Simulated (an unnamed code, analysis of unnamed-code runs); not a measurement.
# Ti adatom (on top) on monolayer AlHO2

What does the Ti adatom (on top) do on monolayer AlHO2: height, moment, energy and levels? Model: a cell of 96 host atoms with 1 Ti put in.

Program: the unnamed code. Level of theory: plane-wave PAW DFT, PBE; supercells relaxed in a periodic cell with vacuum, the primitive cell and the final single points with the Coulomb interaction cut along the normal. Results are calculated unless marked as measured.

This is a report of a sequence of runs, with most program output left out.

In doubt: warnings of the run leave room for a lower electronic state (step 5), so energies may not be the lowest and differences between runs may mislead.

## 1. The starting structure

The cell holds 97 atoms: 24 Al, 24 H, 48 O and 1 Ti. Cell: a = 11.637 Å, b = 11.050 Å, c = 43.000 Å, α = 90.0°, β = 90.0°, γ = 90.0°. It derives from AlHO2 (AlHO2 monolayer (from Cmc2_1)), repeated 4×3×1. Vacuum lies along c. Nearest the centre at fractional (0.500, 0.457, 0.621): Ti97 at 0.00 Å, H35 at 2.55 Å, O38 at 3.18 Å, H59 at 3.87 Å, H11 at 3.87 Å, O62 at 4.31 Å, O14 at 4.31 Å, H43 at 4.32 Å.

The cell's shortest repeat is 11.1 Å.

## 2. The perfect sheet

One layer is cut from the bulk crystal and relaxed, atoms and in-plane cell, with the Coulomb interaction cut along the normal so that the layer doesn't feel its images.

File cell/input.yaml:

```yaml
crystal:
  lattice:
    - [2.876, 0.0, 0.0]
    - [0.0, 3.709, 0.0]
    - [0.0, 0.0, 29.625504]
  atoms:
    - { symbol: Al, position: [0.0, 0.0, 0.4724837] }
    - { symbol: Al, position: [0.5, 0.5, 0.5275163] }
    - { symbol: H, position: [1.0, 0.3696, 0.5949436] }
    - { symbol: H, position: [0.5, 0.8696, 0.4050564] }
    - { symbol: O, position: [1.0, 0.5187, 0.4834324] }
    - { symbol: O, position: [1.0, 0.5156, 0.5694931] }
    - { symbol: O, position: [0.5, 0.0187, 0.5165676] }
    - { symbol: O, position: [0.5, 0.0156, 0.4305069] }
  periodic: [true, true, false]
basis:
  ecutwfc: 420
  xc_grid: 2
hamiltonian:
  xc: pbe
kpoints:
  mp_grid: { grid: [11, 9, 1] }
scf:
  occupations: { method: fermi_dirac, width: 0.02 }
  max_iter: 100
relax:
  f_tol: 0.005
  max_steps: 60
  cell: {}
output:
  forces: true
checkpoint:
  write: "../cell.run"
  compress: false
  write_wavefunctions: false
  write_every: 100000
```

On the command line:

```bash
$ dft run input.yaml --threads 4 --pin off --max-ram 10362MiB --backend cpu --events-out ev --progress --plain --runs-dir out
```

The job ended after 61 s (4 threads of Arm Neoverse V1, shared host; peak memory 0.69 GiB; 4 min of CPU time).

The in-plane vectors went from 2.876 and 3.709 Å, as in the bulk, to 2.909 and 3.683 Å; the layer is 5.33 Å thick between its outer atoms.

## 3. Does the sheet stay flat and symmetric?

The defect-free supercell is relaxed from atoms displaced by 0.08 Å at random. A buckling or a charge-density wave of the sheet itself would otherwise be counted to the defect.

File pristine.relax/input.yaml:

```yaml
crystal:
  lattice:
    - [11.6368872823, 0.0, 0.0]
    - [0.0, 11.050170449, 0.0]
    - [0.0, 0.0, 17.0]
  atoms:
    - { symbol: Al, position: [0.0, 0.0096559513, 0.4499635058] }
    - { symbol: Al, position: [0.125, 0.1763226179, 0.5500364942] }
    - { symbol: H, position: [0.25, 0.1058333896, 0.6567719498] }
    - { symbol: H, position: [0.125, 0.2725000562, 0.3432280502] }
[... 86 atom lines left out ...]
    - { symbol: H, position: [1.0, 0.7725000562, 0.6567719498] }
    - { symbol: H, position: [0.875, 0.9391667229, 0.3432280502] }
    - { symbol: O, position: [1.0, 0.8424793721, 0.47079471] }
    - { symbol: O, position: [1.0, 0.8433312871, 0.6230843547] }
    - { symbol: O, position: [0.875, 0.6758127054, 0.52920529] }
    - { symbol: O, position: [0.875, 0.6766646204, 0.3769156453] }
basis:
  ecutwfc: 420
  xc_grid: 2
hamiltonian:
  xc: pbe
kpoints:
  mp_grid: { grid: [1, 1, 1] }
scf:
  occupations: { method: fermi_dirac, width: 0.01 }
  max_iter: 100
output:
  forces: true
relax:
  f_tol: 0.015
  max_steps: 100
  random_displacement: { amplitude: 0.08, seed: 2235 }
```

Elapsed: 54 s, on 4 threads; peak memory 2 GiB.

At the zone centre alone the symmetric supercell lies within 1 meV an atom of the primitive cell's dense mesh.

It returns to the energy of the symmetric cell, so the symmetric sheet is kept as the host.

## 4. Band edges against the vacuum level

With the interaction cut along the normal, the potential far from the sheet is the zero of energy, so band edges and defect states of different cells share one scale, as long as a cell has no dipole along the normal.

File host/input.yaml:

```yaml
crystal:
  lattice:
    - [2.9092218206, 0.0, 0.0]
    - [0.0, 3.6833901497, 0.0]
    - [0.0, 0.0, 43.0]
  atoms:
    - { symbol: Al, position: [0.0, 0.0289678538, 0.4802181302] }
    - { symbol: Al, position: [0.5, 0.5289678538, 0.5197818698] }
    - { symbol: H, position: [1.0, 0.3175001687, 0.5619796081] }
    - { symbol: H, position: [0.5, 0.8175001687, 0.4380203919] }
    - { symbol: O, position: [1.0, 0.5274381163, 0.4884537226] }
    - { symbol: O, position: [1.0, 0.5299938612, 0.5486612565] }
    - { symbol: O, position: [0.5, 0.0274381163, 0.5115462774] }
    - { symbol: O, position: [0.5, 0.0299938612, 0.4513387435] }
  periodic: [true, true, false]
basis:
  ecutwfc: 420
  xc_grid: 2
hamiltonian:
  xc: pbe
kpoints:
  mp_grid: { grid: [4, 3, 1] }
  band_path: { path: [VBM, CBM], npoints: 1 }
scf:
  occupations: { method: fixed }
  max_iter: 100
output:
  forces: true
  eigenvalues: true
  write_potential: true
  volumetric_format: npy
```

Run time: 8.8 s. Hardware: 4 threads; peak memory 0.62 GiB; 33 s of CPU time.

The band edges were searched for over the zone, on the density of this mesh. The valence top lies 5.65 eV and the conduction bottom 1.43 eV below the vacuum level: a gap of 4.22 eV.

## 5. Relaxing the neutral defect

Atoms start from random displacements, so no symmetry is imposed. The relaxation runs in a plain periodic cell, 24 Å high against 43 Å with the cut-off, with 19 Å between the perfect sheet and its image; that is cheaper, but a defect with a dipole feels the field of its images there. Several total moments are run in turn (0 without spin polarisation, the others held), because an open shell can settle in more than one spin state.

File q0.relax_smeared/input.yaml:

```yaml
crystal:
  lattice:
    - [11.63688728, 0.0, 0.0]
    - [0.0, 11.05017045, 0.0]
    - [0.0, 0.0, 24.0]
  atoms:
    - { symbol: Al, position: [0.0, 0.00965595, 0.46455748] }
    - { symbol: Al, position: [0.125, 0.17632262, 0.53544252] }
    - { symbol: H, position: [0.25, 0.10583339, 0.6110468] }
[... 2 atom lines left out ...]
    - { symbol: O, position: [0.25, 0.17666462, 0.58718475] }
[... 3 atom lines left out ...]
    - { symbol: Al, position: [0.125, 0.50965595, 0.53544252] }
    - { symbol: H, position: [0.25, 0.43916672, 0.6110468] }
[... 1 atom line left out ...]
    - { symbol: O, position: [0.25, 0.50914604, 0.47931292] }
    - { symbol: O, position: [0.25, 0.50999795, 0.58718475] }
    - { symbol: O, position: [0.125, 0.34247937, 0.52068708] }
[... 3 atom lines left out ...]
    - { symbol: H, position: [0.25, 0.77250006, 0.6110468] }
[... 2 atom lines left out ...]
    - { symbol: O, position: [0.25, 0.84333129, 0.58718475] }
    - { symbol: O, position: [0.125, 0.67581271, 0.52068708] }
[... 2 atom lines left out ...]
    - { symbol: Al, position: [0.375, 0.17632262, 0.53544252] }
    - { symbol: H, position: [0.5, 0.10583339, 0.6110468] }
[... 1 atom line left out ...]
    - { symbol: O, position: [0.5, 0.17581271, 0.47931292] }
    - { symbol: O, position: [0.5, 0.17666462, 0.58718475] }
[... 2 atom lines left out ...]
    - { symbol: Al, position: [0.25, 0.34298928, 0.46455748] }
    - { symbol: Al, position: [0.375, 0.50965595, 0.53544252] }
    - { symbol: H, position: [0.5, 0.43916672, 0.6110468] }
[... 1 atom line left out ...]
    - { symbol: O, position: [0.5, 0.50914604, 0.47931292] }
    - { symbol: O, position: [0.5, 0.50999795, 0.58718475] }
    - { symbol: O, position: [0.375, 0.34247937, 0.52068708] }
[... 2 atom lines left out ...]
    - { symbol: Al, position: [0.375, 0.84298928, 0.53544252] }
    - { symbol: H, position: [0.5, 0.77250006, 0.6110468] }
[... 2 atom lines left out ...]
    - { symbol: O, position: [0.5, 0.84333129, 0.58718475] }
    - { symbol: O, position: [0.375, 0.67581271, 0.52068708] }
[... 2 atom lines left out ...]
    - { symbol: Al, position: [0.625, 0.17632262, 0.53544252] }
    - { symbol: H, position: [0.75, 0.10583339, 0.6110468] }
[... 2 atom lines left out ...]
    - { symbol: O, position: [0.75, 0.17666462, 0.58718475] }
[... 2 atom lines left out ...]
    - { symbol: Al, position: [0.5, 0.34298928, 0.46455748] }
    - { symbol: Al, position: [0.625, 0.50965595, 0.53544252] }
    - { symbol: H, position: [0.75, 0.43916672, 0.6110468] }
[... 1 atom line left out ...]
    - { symbol: O, position: [0.75, 0.50914604, 0.47931292] }
    - { symbol: O, position: [0.75, 0.50999795, 0.58718475] }
    - { symbol: O, position: [0.625, 0.34247937, 0.52068708] }
[... 1 atom line left out ...]
    - { symbol: Al, position: [0.5, 0.67632262, 0.46455748] }
    - { symbol: Al, position: [0.625, 0.84298928, 0.53544252] }
    - { symbol: H, position: [0.75, 0.77250006, 0.6110468] }
[... 2 atom lines left out ...]
    - { symbol: O, position: [0.75, 0.84333129, 0.58718475] }
    - { symbol: O, position: [0.625, 0.67581271, 0.52068708] }
[... 9 atom lines left out ...]
    - { symbol: Al, position: [0.75, 0.34298928, 0.46455748] }
    - { symbol: Al, position: [0.875, 0.50965595, 0.53544252] }
    - { symbol: H, position: [1.0, 0.43916672, 0.6110468] }
[... 2 atom lines left out ...]
    - { symbol: O, position: [1.0, 0.50999795, 0.58718475] }
    - { symbol: O, position: [0.875, 0.34247937, 0.52068708] }
[... 7 atom lines left out ...]
    - { symbol: O, position: [0.875, 0.67581271, 0.52068708] }
[... 1 atom line left out ...]
    - { symbol: Ti, position: [0.5, 0.456533, 0.71719838] }
basis:
  ecutwfc: 420
  xc_grid: 2
hamiltonian:
  xc: pbe
kpoints:
  mp_grid: { grid: [1, 1, 1] }
scf:
  occupations: { method: fermi_dirac, width: 0.01 }
  max_iter: 100
output:
  forces: true
relax:
  f_tol: 0.02
  max_steps: 80
  random_displacement: { amplitude: 0.08, seed: 2185 }
```

It took 9.5 min on 4 threads; peak memory 3.3 GiB; 37 min of CPU time.

In the next tables energies count from the displaced start, and moves from the positions in the input.

Step by step:

```
step  energy less that of the first step (eV)  largest force component (eV/Å)
   1                                   0.0000                          5.6361
   2                                  -4.0107                          1.7240
   3                                  -5.3701                          0.7707
   4                                  -5.7611                          0.8253
   5                                  -6.0481                          0.9298
   6                                  -6.3039                          0.8672
   7                                  -6.4724                          0.4631
   8                                  -6.5842                          0.3677
   9                                  -6.6442                          0.1713
  10                                  -6.6689                          0.1082
  11                                  -6.6745                          0.0385
  12                                  -6.6765                          0.0490
  13                                  -6.6781                          0.0165
  14                                  -6.6785                          0.0123
```

The atoms that moved most (Å, from the sites as typed, ahead of the random displacement, the mean shift of all atoms taken out):

```csv
atom,dx,dy,dz,length
Ti97,0.090,1.279,-1.192,1.751
H35,0.002,-0.410,-0.276,0.494
H43,-0.033,0.197,0.186,0.273
O38,0.006,-0.218,0.112,0.246
H27,-0.001,0.148,0.105,0.181
H19,0.047,0.090,0.114,0.153
H67,-0.052,0.083,0.117,0.152
H11,0.031,0.094,0.098,0.139
```

All neutral relaxations:

| moment (μB) | filling | outcome | structures computed | largest displacement from the input (Å) | added thickness (Å) | time |
| --- | --- | --- | --- | --- | --- | --- |
| 0 | smeared | converged | 14 | 1.75 | 1.38 | 9.5 min |
| 2 | smeared | converged | 16 | 1.72 | 1.42 | 19 min |

With the common shift of the atoms taken out, the largest displacement is 1.75 Å, and the sheet with its defect is 1.38 Å thicker than the perfect one.

The adatom ends 1.17 Å above the sheet's highest atom, with O38 at 2.03 Å, H35 at 2.49 Å, H43 at 2.68 Å and H59 at 3.41 Å nearest.

## 6. Energies and states on the vacuum scale

Single points with the cut-off give energies without the images along the normal, and levels against the vacuum; the images in the plane remain.

The cell differs from the one that the last finished run ended in (c 24.000 → 43.000 Å).

File q0.point.pbe/input.yaml:

```yaml
crystal:
  lattice:
    - [11.63688728, 0.0, 0.0]
    - [0.0, 11.05017045, 0.0]
    - [0.0, 0.0, 43.0]
  atoms:
    - { symbol: Al, position: [0.00012309, 0.0072058, 0.48063606] }
    - { symbol: Al, position: [0.12508771, 0.17445271, 0.51998553] }
[... 8 atom lines left out ...]
    - { symbol: H, position: [0.25285239, 0.44761885, 0.56433356] }
[... 2 atom lines left out ...]
    - { symbol: O, position: [0.25065123, 0.50966796, 0.54839221] }
[... 20 atom lines left out ...]
    - { symbol: H, position: [0.50036423, 0.40206329, 0.55565342] }
[... 2 atom lines left out ...]
    - { symbol: O, position: [0.5007395, 0.49019987, 0.55135433] }
[... 20 atom lines left out ...]
    - { symbol: H, position: [0.74877099, 0.44234368, 0.56343418] }
[... 37 atom lines left out ...]
    - { symbol: Ti, position: [0.50794723, 0.57226299, 0.59359687] }
  periodic: [true, true, false]
basis:
  ecutwfc: 420
  xc_grid: 2
hamiltonian:
  xc: pbe
kpoints:
  mp_grid: { grid: [1, 1, 1] }
scf:
  occupations: { method: fermi_dirac, width: 0.01 }
  max_iter: 100
output:
  forces: true
  eigenvalues: true
  eigenstates: { localisation: true }
  populations: true
  band_densities: [{ bands: [v1, v1] }, { bands: [c1, c1] }]
  write_density: true
  write_potential: true
  volumetric_format: npy
checkpoint:
  write: "../q0.point.pbe.run"
  compress: false
  write_wavefunctions: false
  write_every: 100000
```

Elapsed: 2.5 min, on 4 threads; peak memory 5 GiB.

With the cut-off the largest force on the relaxed structure is 0.041 eV/Å, more than the relaxation left: the change of boundary conditions moves the minimum a little.

From eigenstates.tsv, first k-point; energies on the run's zero. The participation number counts the atoms that a state is spread over, of 97; bands count from 0.

```
spin  band  energy (eV)  occupation  participation  largest share on  share
both   193       -6.598        2.00           23.0               O77   0.11
both   194       -6.594        2.00           21.8               O46   0.14
both   195       -5.905        2.00           27.0               O79   0.05
both   196       -3.321        2.00            2.5              Ti97   0.62
both   197       -2.352        1.23            1.3              Ti97   0.89
both   198       -2.342        0.77            1.2              Ti97   0.92
both   199       -2.196        0.00            1.2              Ti97   0.93
both   200       -2.152        0.00            1.3              Ti97   0.88
both   201       -1.766        0.00            1.4              Ti97   0.86
both   202       -1.579        0.00           27.9               H52   0.06
both   203       -1.019        0.00            8.9              Ti97   0.26
```

Löwdin populations of the atoms near the centre, and their excess over far atoms of the same element, which can also hold differences between inequivalent host sites (the log counts sites from 0):

| atom | distance from the centre (Å) | electrons | excess |
| --- | --- | --- | --- |
| Ti97 | 1.75 | 11.917 | - |
| H35 | 2.88 | 0.599 | 0.003 |
| O38 | 3.03 | 6.671 | -0.103 |
| H11 | 3.78 | 0.597 | 0.000 |
| H59 | 3.82 | 0.598 | 0.001 |
| O14 | 4.31 | 6.736 | -0.038 |
| O62 | 4.31 | 6.736 | -0.038 |
| O30 | 4.37 | 6.736 | -0.038 |

Valence density in the cb plane at fractional x = 0.500, through the centre, with atoms of H and O and Al and Ti within 0.45 Å of it. It is the smooth field of the valence electrons, not physical close to the nuclei.

Values in units of 1e0 e/Å³, 13 rows by 16 columns, each cell a mean:
```
0.1 0.1 0.3 0.1 0.1 0.2 0.0 0.0 0.0 0.0 0.0 0.0 0.0 0.0 0.0 0.0
0.0 0.4 3.4 0.5 1.8 2.8 0.1 0.0 0.0 0.0 0.0 0.0 0.0 0.0 0.0 0.0
0.0 0.3 2.9 0.5 1.2 2.2 0.2 0.0 0.0 0.0 0.0 0.0 0.0 0.0 0.0 0.0
0.1 0.1 0.2 0.1 0.1 0.1 0.1 0.1 0.0 0.0 0.0 0.0 0.0 0.0 0.0 0.0
0.1 0.1 0.1 0.1 0.0 0.1 1.0 1.0 0.0 0.0 0.0 0.0 0.0 0.0 0.0 0.0
0.0 0.2 1.7 0.3 0.3 0.7 4.1 4.6 0.1 0.0 0.0 0.0 0.0 0.0 0.0 0.0
0.0 0.4 4.4 0.7 1.7 4.1 0.7 0.7 0.1 0.0 0.0 0.0 0.0 0.0 0.0 0.0
0.0 0.1 0.5 0.2 0.4 1.3 0.1 0.0 0.0 0.0 0.0 0.0 0.0 0.0 0.0 0.0
0.1 0.1 0.1 0.1 0.1 0.1 0.0 0.0 0.0 0.0 0.0 0.0 0.0 0.0 0.0 0.0
0.0 0.2 0.7 0.2 0.4 0.5 0.0 0.0 0.0 0.0 0.0 0.0 0.0 0.0 0.0 0.0
0.0 0.5 4.7 0.6 2.4 3.5 0.1 0.0 0.0 0.0 0.0 0.0 0.0 0.0 0.0 0.0
0.0 0.2 1.4 0.3 0.5 1.2 0.1 0.0 0.0 0.0 0.0 0.0 0.0 0.0 0.0 0.0
0.1 0.1 0.1 0.1 0.0 0.0 0.0 0.0 0.0 0.0 0.0 0.0 0.0 0.0 0.0 0.0
```
Columns run along c (16.0 Å, from fractional 0.44 to 0.81 of the cell), rows up along b (11.1 Å). Atoms in or near the plane, at fractional coordinates: H at (0.56, 0.12), O at (0.49, 0.17), O at (0.55, 0.18), H at (0.56, 0.40), O at (0.49, 0.51), O at (0.55, 0.49), H at (0.57, 0.79), O at (0.49, 0.84), O at (0.55, 0.85), Al at (0.48, 0.01), Al at (0.48, 0.34), Al at (0.48, 0.68), Ti at (0.59, 0.57).

Electrostatic potential energy in the cb plane at fractional x = 0.500, through the centre, with atoms of H and O and Al and Ti within 0.45 Å of it. With pseudopotentials it is smooth inside the atoms' cores, unlike the true potential.

Ten even steps from '0' (-40 eV) to '9' (1 eV), each cell a mean:
```
99864555789999999999999999999999999999999999
99987667899999999999999999999999999999999999
99999622688862269999999999999999999999999999
99999200388820018999999999999999999999999999
99999511588962101799999999999999999999999999
99987667899999854899999999999999999999999999
99975555789999999999999999999999999999999999
99864775689999999887889999999999999999999999
99874554789999998632468999999999999999999999
99987667899999987200037899999999999999999999
99999722688986576200037999999999999999999999
99999300288850017521368999999999999999999999
99999611588850017877889999999999999999999999
99987667899985038999999999999999999999999999
99975555789997138999999999999999999999999999
99865775689999889999999999999999999999999999
99864555789999999999999999999999999999999999
99987667899999999999999999999999999999999999
99999622788851169999999999999999999999999999
99999200388820028999999999999999999999999999
99999511688862103899999999999999999999999999
99987667899999734899999999999999999999999999
99975555799999988999999999999999999999999999
99865775689999999999999999999999999999999999
```
Columns run along c (16.0 Å, from fractional 0.44 to 0.81 of the cell; values clipped at the 3rd and 97th percentile), rows up along b (11.1 Å). Atoms in or near the plane, at fractional coordinates: H at (0.56, 0.12), O at (0.49, 0.17), O at (0.55, 0.18), H at (0.56, 0.40), O at (0.49, 0.51), O at (0.55, 0.49), H at (0.57, 0.79), O at (0.49, 0.84), O at (0.55, 0.85), Al at (0.48, 0.01), Al at (0.48, 0.34), Al at (0.48, 0.68), Ti at (0.59, 0.57).

Formation energy from total energies, with Ti (hcp) as references:

```
total moment (μB)  formation energy (eV)
                0                   5.37
```

## 7. What came out

```
valence top of the perfect sheet below vacuum      : 5.65 eV
gap of the perfect sheet (PBE)                     : 4.22 eV
largest displacement, common shift taken out       : 1.75 Å
height of the adatom over the sheet's highest atom : 1.17 Å
shortest bond of the adatom                        : O 2.03 Å
formation energy, elements as references (PBE)     : 5.37 eV
moment of the lowest state among those obtained    : 0 μB
```

Under PBE the neutral adatom costs 5.37 eV against the perfect sheet and the elements' reference phases, without spin polarisation, the only state obtained. The relaxation at 2 μB, for which no final energy on this scale was obtained, lay 1.04 eV lower in the relaxation cell, so this is not the lowest state and its energy is an upper bound. A positive value against the bulk element means that adatoms would rather gather into the element's own phase than spread over the sheet. Not obtained: single point, charge 0, PBE at 2 μB (time limit). Keep in mind: the images lie 11.1 Å apart in the plane; semilocal functionals make the gap too small and spread bound carriers; Kohn–Sham levels are not transition levels, and excitons, strong in sheets, are left out; a free-standing sheet, no substrate.

[Logs are printed without paths, hosts, clocks, repeated set-up lines and the standing remarks that a program may print on its own settings, such as how far it seeks lower states.]

[Hosts, paths, dates, database ids (printed as entryN), source tags and the programs' standing remarks are cut or masked in the printed files.]

[Maps of the electrostatic potential energy from the unnamed code leave out the sawtooth potential of an applied field or a dipole correction, so their vacuum need not be flat.]
